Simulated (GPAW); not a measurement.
# Bilayer T-PtS2: surface electronic structure, part 4 of 4

How far below the vacuum do the levels of bilayer T-PtS2 lie, and where along the normal do they sit? Spin–orbit coupling is left out of the bands unless a step names it.

GPAW 26.7.0; DFT, PBEsol, PAW datasets of GPAW, plane waves, scalar-relativistic.

So far, gap on the k-mesh (eV): step 2 (the crystal that the slab is cut from) 0.829.

## Step 4: Bands by layer (continued)

Peaks of A(k,E) at the labelled points: for each region the eleven nearest the zero at most, each over 6 % of that point's highest, and the highest may be left out; weight and spread sum the levels within three half widths or 0.3 eV, so near peaks share levels. Peaks of the spectral function, the first 40 of 72 rows:

| point | weight on | E (eV) | A (1/eV) | weight near the peak | rms spread of levels (eV) |
| --- | --- | --- | --- | --- | --- |
| K | total | -6.14 | 7.655 | 6 | 0.124 |
| K | total | -4.28 | 6.345 | 4 | 0.052 |
| K | total | -3.34 | 5.121 | 4 | 0.238 |
| K | total | -2.82 | 2.524 | 4 | 0.238 |
| K | total | -1.64 | 4.502 | 4 | 0.144 |
| K | total | -1.42 | 4.473 | 4 | 0.144 |
| K | total | 1.14 | 3.485 | 2 | 0 |
| K | total | 1.84 | 3.467 | 2 | 0 |
| K | top | -6.1 | 2.493 | 1.951 | 0.127 |
| K | top | -4.26 | 2.276 | 1.44 | 0.052 |
| K | top | -3.32 | 1.794 | 1.312 | 0.217 |
| K | top | -2.84 | 0.745 | 1.312 | 0.217 |
| K | top | -1.42 | 1.658 | 1.442 | 0.144 |
| K | top | 1.14 | 1.166 | 0.673 | 0 |
| K | top | 1.84 | 1.056 | 0.603 | 0 |
| K | middle | -6.18 | 2.856 | 2.097 | 0.105 |
| K | middle | -4.28 | 1.798 | 1.12 | 0.051 |
| K | middle | -3.34 | 1.535 | 1.376 | 0.268 |
| K | middle | -2.82 | 1.04 | 1.376 | 0.268 |
| K | middle | -1.66 | 1.375 | 1.116 | 0.142 |
| K | middle | 1.14 | 1.153 | 0.653 | 0 |
| K | middle | 1.84 | 1.356 | 0.794 | 0 |
| Γ | total | -6.48 | 8.111 | 5 | 0.007 |
| Γ | total | -5.74 | 2.224 | 1 | 0 |
| Γ | total | -3.74 | 6.511 | 4 | 0.006 |
| Γ | total | -2.16 | 2.212 | 1 | 0 |
| Γ | total | -1.48 | 4.477 | 6 | 0.231 |
| Γ | total | -1.04 | 6.467 | 6 | 0.231 |
| Γ | total | -0.38 | 2.323 | 3 | 0.285 |
| Γ | total | 2.42 | 4.343 | 4 | 0.148 |
| Γ | total | 2.64 | 4.343 | 4 | 0.148 |
| Γ | total | 4.82 | 2.816 | 2 | 0.08 |
| Γ | top | -6.48 | 2.995 | 1.847 | 0.007 |
| Γ | top | -5.74 | 0.808 | 0.361 | 0 |
| Γ | top | -3.74 | 2.55 | 1.573 | 0.006 |
| Γ | top | -2.14 | 0.599 | 0.238 | 0 |
| Γ | top | -1.48 | 1.641 | 1.933 | 0.242 |
| Γ | top | -1.04 | 1.876 | 1.933 | 0.242 |
| Γ | top | -0.38 | 0.608 | 0.824 | 0.276 |
| Γ | top | 2.42 | 1.248 | 1.141 | 0.148 |

From the valence-band maximum. Planar mean, electrostatic potential against z:

| z (Å) | planar mean, electrostatic potential (eV) |
| --- | --- |
| 0.0 | 5.66 |
| 0.5 | 5.66 |
| 1.0 | 5.66 |
| 1.5 | 5.66 |
| 2.0 | 5.66 |
| 2.5 | 5.66 |
| 3.0 | 5.66 |
| 3.5 | 5.66 |
| 4.0 | 5.66 |
| 4.5 | 5.66 |
| 5.0 | 5.64 |
| 5.5 | 5.55 |
| 6.0 | 5.16 |
| 6.5 | 3.29 |
| 7.0 | -4.57 |
| 7.5 | -14.9 |
| 8.0 | -8.90 |
| 8.5 | -15.5 |
| 9.0 | -12.6 |
| 9.5 | -10.5 |
| 10.0 | -13.0 |
| 10.5 | -0.0689 |
| 11.0 | 4.06 |
| 11.5 | 3.36 |
| 12.0 | -3.56 |
| 12.5 | -15.3 |
| 13.0 | -9.19 |
| 13.5 | -15.3 |
| 14.0 | -12.9 |
| 14.5 | -9.76 |
| 15.0 | -13.9 |
| 15.5 | -0.642 |
| 16.0 | 4.27 |
| 16.5 | 5.37 |
| 17.0 | 5.60 |
| 17.5 | 5.65 |
| 18.0 | 5.66 |
| 18.5 | 5.66 |
| 19.0 | 5.66 |
| 19.5 | 5.66 |
| 20.0 | 5.66 |
| 20.5 | 5.66 |
| 21.0 | 5.66 |
| 21.5 | 5.66 |
| 22.0 | 5.66 |

The DOS has structure finer than the step of the table below, so its rows give means over 0.5 eV, whole bins alone (the curve runs from -16.3 to 5.01 eV). Peaks (eV: height): -12.89: 13.0, -6.09: 10.6, -4.29: 9.51, -2.89: 12.6, -1.89: 6.89, -0.99: 7.96, 2.01: 8.55.

DOS against E, zero at the valence-band maximum; means over each step:

| E (eV) | DOS (states/eV/cell) |
| --- | --- |
| -16.0 | 0 |
| -15.5 | 0.00172 |
| -15.0 | 0.484 |
| -14.5 | 1.23 |
| -14.0 | 1.54 |
| -13.5 | 2.70 |
| -13.0 | 7.41 |
| -12.5 | 2.61 |
| -12.0 | 0.0258 |
| -11.5 | 0 |
| -11.0 | 0 |
| -10.5 | 0 |
| -10.0 | 0 |
| -9.5 | 0 |
| -9.0 | 0 |
| -8.5 | 0 |
| -8.0 | 0 |
| -7.5 | 0.312 |
| -7.0 | 2.19 |
| -6.5 | 6.19 |
| -6.0 | 8.25 |
| -5.5 | 5.14 |
| -5.0 | 3.74 |
| -4.5 | 7.76 |
| -4.0 | 5.10 |
| -3.5 | 1.60 |
| -3.0 | 8.14 |
| -2.5 | 4.36 |
| -2.0 | 5.22 |
| -1.5 | 5.75 |
| -1.0 | 6.06 |
| -0.5 | 1.57 |
| 0.0 | 0.617 |
| 0.5 | 0.0252 |
| 1.0 | 2.29 |
| 1.5 | 5.02 |
| 2.0 | 6.90 |
| 2.5 | 1.74 |
| 3.0 | 0.0228 |
| 3.5 | 0 |
| 4.0 | 0 |
| 4.5 | 0.0617 |

Electrostatic potential energy averaged over the atom's compensation charge by atom:

| atom | electrostatic potential energy averaged over the atom's compensation charge (eV) |
| --- | --- |
| S1 | -187 |
| Pt2 | -93 |
| S3 | -188 |
| S4 | -188 |
| Pt5 | -93 |
| S6 | -187 |

States with weight above 0.08 nearest the zero at K of the zone, within the window kept, -7.4 to 5.0 eV (levels that the program groups as degenerate share a row):

| E (eV) | weight, total | weight, top | weight, middle |
| --- | --- | --- | --- |
| -4.33 | 2.00 | 0.67 | 0.67 |
| -4.22 | 2.00 | 0.77 | 0.46 |
| -3.40 | 1.00 | 0.29 | 0.41 |
| -3.32 | 1.00 | 0.40 | 0.19 |
| -3.29 | 1.00 | 0.36 | 0.28 |
| -2.80 | 1.00 | 0.26 | 0.49 |
| -1.68 | 2.00 | 0.67 | 0.67 |
| -1.39 | 2.00 | 0.78 | 0.45 |
| 1.13 | 2.00 | 0.67 | 0.65 |
| 1.84 | 2.00 | 0.60 | 0.79 |

States with weight above 0.08 nearest the zero at Γ of the zone, within the window kept, -7.4 to 5.0 eV (levels that the program groups as degenerate share a row):

| E (eV) | weight, total | weight, top | weight, middle |
| --- | --- | --- | --- |
| -3.74 | 2.00 | 0.78 | 0.43 |
| -3.73 | 2.00 | 0.79 | 0.42 |
| -2.17 | 1.00 | 0.24 | 0.52 |
| -1.51 | 2.00 | 0.81 | 0.38 |
| -1.09 | 2.00 | 0.54 | 0.91 |
| -0.96 | 2.00 | 0.58 | 0.84 |
| -0.36 | 1.00 | 0.24 | 0.52 |
| 2.38 | 2.00 | 0.58 | 0.84 |
| 2.68 | 2.00 | 0.56 | 0.87 |
| 4.73 | 1.00 | 0.28 | 0.42 |

States with weight above 0.08 nearest the zero at M of the zone, within the window kept, -7.4 to 5.0 eV (levels that the program groups as degenerate share a row):

| E (eV) | weight, total | weight, top | weight, middle |
| --- | --- | --- | --- |
| -2.93 | 1.00 | 0.41 | 0.18 |
| -2.75 | 1.00 | 0.32 | 0.36 |
| -2.74 | 1.00 | 0.31 | 0.38 |
| -2.45 | 1.00 | 0.42 | 0.15 |
| -2.36 | 1.00 | 0.46 | 0.09 |
| -1.63 | 1.00 | 0.24 | 0.51 |
| 1.89 | 1.00 | 0.32 | 0.36 |
| 2.07 | 1.00 | 0.28 | 0.44 |
| 2.28 | 1.00 | 0.35 | 0.29 |
| 2.52 | 1.00 | 0.28 | 0.43 |

The largest force component on a free atom is 0.014 eV/Å, so the atoms are at rest for these settings too.

## Step 5: Summary of results

```json
{
  "ionisation potential": "5.66 eV",
  "electron affinity (Kohn–Sham)": "4.78 eV"
}
```

In words: The valence top of bilayer T-PtS2 lies 5.66 eV below the vacuum and the lowest empty level 4.78 eV. The gap on the path is indirect, from a point between K and Γ to a point between Γ and M. The in-plane lattice is the parent's, not this functional's own, and band edges are sensitive to such strain. Spin–orbit coupling is left out, which matters for the heavy atoms here. The affinity uses the Kohn–Sham gap, which is too small, so the true affinity is lower and the true ionisation potential usually higher.

Wall times of the underlying runs (GPAW, PBEsol, PtS2, cutoff 420 eV), all on 4 MPI ranks of Intel Xeon 6975P-C (Granite Rapids), shared host:

| run | atoms | k-mesh | wall time |
| --- | --- | --- | --- |
| SCF | 3 | 6×6×6 | 8.6 s |
| relaxation | 6 | 6×6×1 | 61 s |
| SCF and bands | 6 | 12×12×1 | 1.7 min |

[Logs are printed without paths, hosts, clocks, repeated set-up lines and the standing remarks that a program may print on its own settings, such as how far it seeks lower states.]

[Hosts, paths, dates, database ids (printed as entryN), source tags and the programs' standing remarks are cut or masked in the printed files.]

[Maps of the electrostatic potential energy from the unnamed code leave out the sawtooth potential of an applied field or a dipole correction, so their vacuum need not be flat; work functions include it.]
